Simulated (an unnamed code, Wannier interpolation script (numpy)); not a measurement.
## Strain and the Hall conductivities of LiAg

How sensitive is the Hall response of LiAg to the lattice?

Main program and level: unnamed code; PBE, plane waves, spinors with spin–orbit coupling; Wannier interpolation.

Most raw output is cut from this account.

### Step 1. The structure

The structure is cubic, space group Pm-3m (No. 221). The conventional cell has a = 3.168 Å, b = 3.168 Å, c = 3.168 Å, α = 90.00°, β = 90.00°, γ = 90.00°. Nearest to Li lie 8 Ag at 2.74 Å. Nearest to Ag lie 8 Li at 2.74 Å. Farther neighbours are not listed.

The cell is taken from the Crystallography Open Database. 

### Step 2. SCF on spinors, the unnamed code

A spin Hall current needs spin–orbit coupling here, so the states are spinors from the start. The run fixes the density and the energy scale for the windows of the Wannier step. A path through the zone is solved too, as a test for the model.

input.yaml reads:

```yaml
crystal:
  lattice:
    - [3.168, 0.0, 0.0]
    - [0.0, 3.168, 0.0]
    - [0.0, 0.0, 3.168]
  atoms:
    - { symbol: Li, position: [0.0, 0.0, 0.0] }
    - { symbol: Ag, position: [0.5, 0.5, 0.5] }
kpoints:
  mp_grid: { grid: [7, 7, 7] }
  band_path:
    path:
      - [0.0, 0.0, 0.0]
      - [0.0, 0.5, 0.0]
      - [0.5, 0.5, 0.0]
      - [0.0, 0.0, 0.0]
      - [0.5, 0.5, 0.5]
      - [0.0, 0.5, 0.0]
    npoints: 15
scf:
  occupations: { method: fermi_dirac, width: 0.05 }
  n_extra_bands: 16
  max_iter: 120
hamiltonian:
  xc: pbe
magnetization:
  noncollinear: true
  spin_orbit: true
output:
  write_bands: true
  eigenvalues: true
checkpoint:
  write: ck
```

Started as:

```bash
> dft run input.yaml --threads 4 --pin off --max-ram 9216MiB --backend cpu --events-out ev --progress --plain --runs-dir out
```

The job ended after 3.2 s (4 threads of AMD EPYC 9R14 (Zen 4), shared host; peak memory 0.45 GiB; 8.6 s of CPU time).

Read from the output:

```
Fermi energy : 10.34 eV
```

The run, held to time reversal, converged; its Fermi energy lies at 10.34 eV on this program's zero.

### Step 3. The Wannier set

Hall sums need up to millions of k-points, far too many to solve directly. Wannier functions carry the Hamiltonian from a coarse mesh to any point. States in the frozen window are kept exactly on the mesh, and the wide outer window gives the s and p orbitals states to project on.

Trial orbitals: Li 2s, Li 2p, Ag 5s, Ag 5p and Ag 4d (26 spinor functions). The windows are counted from the Fermi energy of the run before: outer to 39.4 eV above it, frozen to 3.0 eV.

input.yaml, the sections that differ from step 2:

```yaml
kpoints:
  mp_grid: { grid: [7, 7, 7] }
checkpoint:
  read: ck
output:
  wannier:
    kmesh: [4, 4, 4]
    projections:
      - { species: Li, l: s, shell: 2 }
      - { species: Li, l: p, shell: 2 }
      - { species: Ag, l: s, shell: 5 }
      - { species: Ag, l: p, shell: 5 }
      - { species: Ag, l: d, shell: 4 }
    seedname: w
    disentanglement: { window: [4.01, 49.69], frozen_window: [4.01, 13.34] }
# crystal, scf, hamiltonian, magnetization: as in step 2
```

It took 4.9 s on 4 threads; peak memory 0.55 GiB.

The run warns that some states missed the solver's threshold; the test on the path below shows whether that reached the model.

The run wrote the overlaps, projections and energies for the next step.

### Step 4. Sums over the zone

The spin Berry curvature peaks sharply where spin–orbit coupling splits states near the Fermi energy, so the sum is repeated on finer meshes, and a temperature smooths the occupation step.

A script picks the subspace from the projections, lowers the spread by a short descent, and takes spin and orbital operators from the orthonormalised projections. Pairs of states closer than 0.02 eV are damped in the spin and orbital sums (the key broadening serves the optics alone). Meshes are rounded to multiples of the Wannier mesh, and the results are averaged over the point group, which imposes its zeros and equalities. The tops of the windows are set anew from the energies on the Wannier mesh. 

berry.in reads:

```
seed = w
model = projections
fermi_energy = 10.34057
temperature = 100
threads = 4
electrons = 12
meshes = 32 32 32  68 68 68  100 100 100
reduce_mesh = true
outer_window = 4.01 48.97
frozen_window = 4.01 13.34
subspace_iterations = 15
spread_steps = 150
start = atomic
broadening = 0.1
bands_file = bands.tsv
path = 0 0 0  0 0.5 0  0.5 0.5 0  0 0 0  0.5 0.5 0.5  0 0.5 0
check_window = 1.5
```

Started as:

```bash
> python berry.py berry.in
```

Elapsed: 19 s, on 4 threads; peak memory 0.23 GiB; 66 s of CPU time.

The model misses the run's bands near the Fermi energy by more than 50 meV r.m.s. or 400 meV, so its sums are not taken as properties.

This step gave:

```yaml
least_singular_value_of_the_projections: 0.05426
miss_along_the_path_near_the_fermi_energy_r_m_s: 0.1199 eV
miss_along_the_path_near_the_fermi_energy_largest: 0.4493 eV
```

### Step 5. The state with spin–orbit coupling, the unnamed code

The cell is changed (axial strain -0.040, counted from the unstrained cell), and the chain is run anew.

The cell differs from the one that the last finished run ended in (a 3.168 → 3.233 Å, b 3.168 → 3.233 Å, c 3.168 → 3.041 Å).

input.yaml, the sections that differ from step 3:

```yaml
crystal:
  lattice:
    - [3.23332646, 0.0, 0.0]
    - [0.0, 3.23332646, 0.0]
    - [0.0, 0.0, 3.04128]
  atoms:
    - { symbol: Li, position: [0.0, 0.0, 0.0] }
    - { symbol: Ag, position: [0.5, 0.5, 0.5] }
kpoints:
  mp_grid: { grid: [7, 7, 7] }
  band_path:
    path:
      - [0.0, 0.0, 0.0]
      - [0.0, 0.5, 0.0]
      - [0.5, 0.5, 0.0]
      - [0.0, 0.0, 0.0]
      - [0.0, 0.0, 0.5]
      - [0.0, 0.5, 0.5]
    npoints: 15
output:
  write_bands: true
  eigenvalues: true
checkpoint:
  write: ck
# scf, hamiltonian, magnetization: as in step 3
```

Started as:

```bash
> dft run input.yaml --threads 4 --pin off --max-ram 9216MiB --backend cpu --events-out ev --progress --plain --runs-dir out
```

Elapsed: 3.5 s, on 4 threads; peak memory 0.48 GiB; 9.8 s of CPU time.

This step gave:

- Fermi energy: 10.31 eV

The run, held to time reversal, converged; its Fermi energy lies at 10.31 eV on this program's zero.

### Step 6. Overlaps and projections

The Wannier step is made anew for this run.

Trial orbitals: Li 2s, Li 2p, Ag 5s, Ag 5p and Ag 4d (26 spinor functions). The windows are counted from the Fermi energy of the run before: outer to 39.4 eV above it, frozen to 3.0 eV.

input.yaml, the sections that differ from step 5:

```yaml
kpoints:
  mp_grid: { grid: [7, 7, 7] }
checkpoint:
  read: ck
output:
  wannier:
    kmesh: [4, 4, 5]
    projections:
      - { species: Li, l: s, shell: 2 }
      - { species: Li, l: p, shell: 2 }
      - { species: Ag, l: s, shell: 5 }
      - { species: Ag, l: p, shell: 5 }
      - { species: Ag, l: d, shell: 4 }
    seedname: w
    disentanglement:
      window: [4.0, 49.66]
      frozen_window: [4.0, 13.31]
      conv_tol: 1.0e-07
      mix: 0.5
    minimise: true
    conv_tol: 1.0e-05
    max_iter: 1500
    write_tb: true
# crystal, scf, hamiltonian, magnetization: as in step 5
```

Wall time 10 s (4 threads); peak memory 0.6 GiB.

This step gave:

```yaml
gauge_invariant_spread: 18.67 Å²
total_spread: 24.16 Å²
line_searches_of_the_spread: 55
subspace_iterations: 120
mean_miss_of_frozen_states_between_mesh_points: 0.02104 eV
```

The run warns that some states missed the solver's threshold; the test on the path below shows whether that reached the model.

### Step 7. Interpolation on dense meshes

The script again builds its own model from the overlaps and sums it.

berry.in reads:

```
seed = w
model = projections
fermi_energy = 10.30733
temperature = 100
threads = 4
electrons = 12
meshes = 24 24 30  48 48 60  72 72 90
reduce_mesh = true
outer_window = 4.0 48.02
frozen_window = 4.0 13.31
subspace_iterations = 15
spread_steps = 150
start = atomic
broadening = 0.2
bands_file = bands.tsv
path = 0 0 0  0 0.5 0  0.5 0.5 0  0 0 0  0 0 0.5  0 0.5 0.5
check_window = 1.5
```

Started as:

```bash
> python berry.py berry.in
```

It took 22 s on 4 threads; peak memory 0.24 GiB.

The model misses the run's bands near the Fermi energy by more than 50 meV r.m.s. or 400 meV, so its sums are not taken as properties.

Numbers from this step:

- least singular value of the projections: 0.05494
- miss along the path near the Fermi energy, r.m.s.: 0.05644 eV
- miss along the path near the Fermi energy, largest: 0.1242 eV

### Step 8. Self-consistent run, the unnamed code

The cell is changed (volume strain -0.030, counted from the unstrained cell), and the chain is run anew.

The cell differs from the one that the last finished run ended in (a 3.233 → 3.136 Å, b 3.233 → 3.136 Å, c 3.041 → 3.136 Å).

input.yaml, the sections that differ from step 6:

```yaml
crystal:
  lattice:
    - [3.13599781, 0.0, 0.0]
    - [0.0, 3.13599781, 0.0]
    - [0.0, 0.0, 3.13599781]
  atoms:
    - { symbol: Li, position: [0.0, 0.0, 0.0] }
    - { symbol: Ag, position: [0.5, 0.5, 0.5] }
kpoints:
  mp_grid: { grid: [7, 7, 7] }
  band_path:
    path:
      - [0.0, 0.0, 0.0]
      - [0.0, 0.5, 0.0]
      - [0.5, 0.5, 0.0]
      - [0.0, 0.0, 0.0]
      - [0.5, 0.5, 0.5]
      - [0.0, 0.5, 0.0]
    npoints: 15
output:
  write_bands: true
  eigenvalues: true
checkpoint:
  write: ck
# scf, hamiltonian, magnetization: as in step 6
```

Started as:

```bash
> dft run input.yaml --threads 4 --pin off --max-ram 9216MiB --backend cpu --events-out ev --progress --plain --runs-dir out
```

Wall time 2.2 s (4 threads); peak memory 0.46 GiB.

Numbers from this step:

- Fermi energy: 10.78 eV

The run, held to time reversal, converged; its Fermi energy lies at 10.78 eV on this program's zero.

### Step 9. The Wannier set

Trial orbitals: Li 2s, Li 2p, Ag 5s, Ag 5p and Ag 4d (26 spinor functions). The windows are counted from the Fermi energy of the run before: outer to 40.2 eV above it, frozen to 3.0 eV.

input.yaml, the sections that differ from step 8:

```yaml
kpoints:
  mp_grid: { grid: [7, 7, 7] }
checkpoint:
  read: ck
output:
  wannier:
    kmesh: [5, 5, 5]
    projections:
      - { species: Li, l: s, shell: 2 }
      - { species: Li, l: p, shell: 2 }
      - { species: Ag, l: s, shell: 5 }
      - { species: Ag, l: p, shell: 5 }
      - { species: Ag, l: d, shell: 4 }
    seedname: w
    disentanglement: { window: [4.31, 50.94], frozen_window: [4.31, 13.78] }
# crystal, scf, hamiltonian, magnetization: as in step 8
```

Wall time 6.3 s (4 threads); peak memory 0.72 GiB; 17 s of CPU time.

The run warns that some states missed the solver's threshold; the test on the path below shows whether that reached the model.

The run wrote the overlaps, projections and energies for the next step.

### Step 10. Interpolation on dense meshes

berry.in reads:

```
seed = w
model = projections
fermi_energy = 10.77918
temperature = 100
threads = 4
electrons = 12
meshes = 30 30 30  65 65 65  100 100 100
reduce_mesh = true
outer_window = 4.31 50.01
frozen_window = 4.31 13.78
subspace_iterations = 15
spread_steps = 150
start = atomic
l_leaves_out = 2 4  # p shells of the metals
broadening = 0.05
bands_file = bands.tsv
path = 0 0 0  0 0.5 0  0.5 0.5 0  0 0 0  0.5 0.5 0.5  0 0.5 0
check_window = 1.5
```

Started as:

```bash
> python berry.py berry.in
```

Run time: 24 s. Hardware: 4 threads; peak memory 0.38 GiB; 78 s of CPU time.

Counting electrons on the dense mesh moves the Fermi energy by -108 meV from the typed one; the mesh and smearing of the self-consistent run and the miss of the model all enter. All sums of the script use the moved value.

The model follows the run's bands within 1.5 eV of the Fermi energy to 41 meV r.m.s. and 118 meV at worst, inside the 50 and 400 meV that were set as limits.

On the meshes from coarse to fine the spin Hall component z:xy at 100 K reads 259, 258 and 258 (hbar/e) S/cm. The last step changes it by under 1 %, so at the Fermi energy the sum has settled for this model.

### Step 11. Results

* comparison: none obtained

**Reading.** Fewer than two runs gave values that stand (unstrained: the model missed its limits and axial strain -0.040: the model missed its limits), so the series gives no comparison.

[Logs and program files are shortened in this print: banners, set-up blocks, solver, clock and traceback lines can be left out without a mark of their own.]

[Logs are printed without paths, hosts, clocks, repeated set-up lines and the standing remarks that a program may print on its own settings, such as how far it seeks lower states.]

[Hosts, paths, dates, database ids (printed as entryN), source tags and the programs' standing remarks are cut or masked in the printed files.]

[Where a cell is said to come from a database of computed structures, the database is the Materials Project.]

[Lattice constants of own cells that a recipe calls measured were typed without a cited source.]
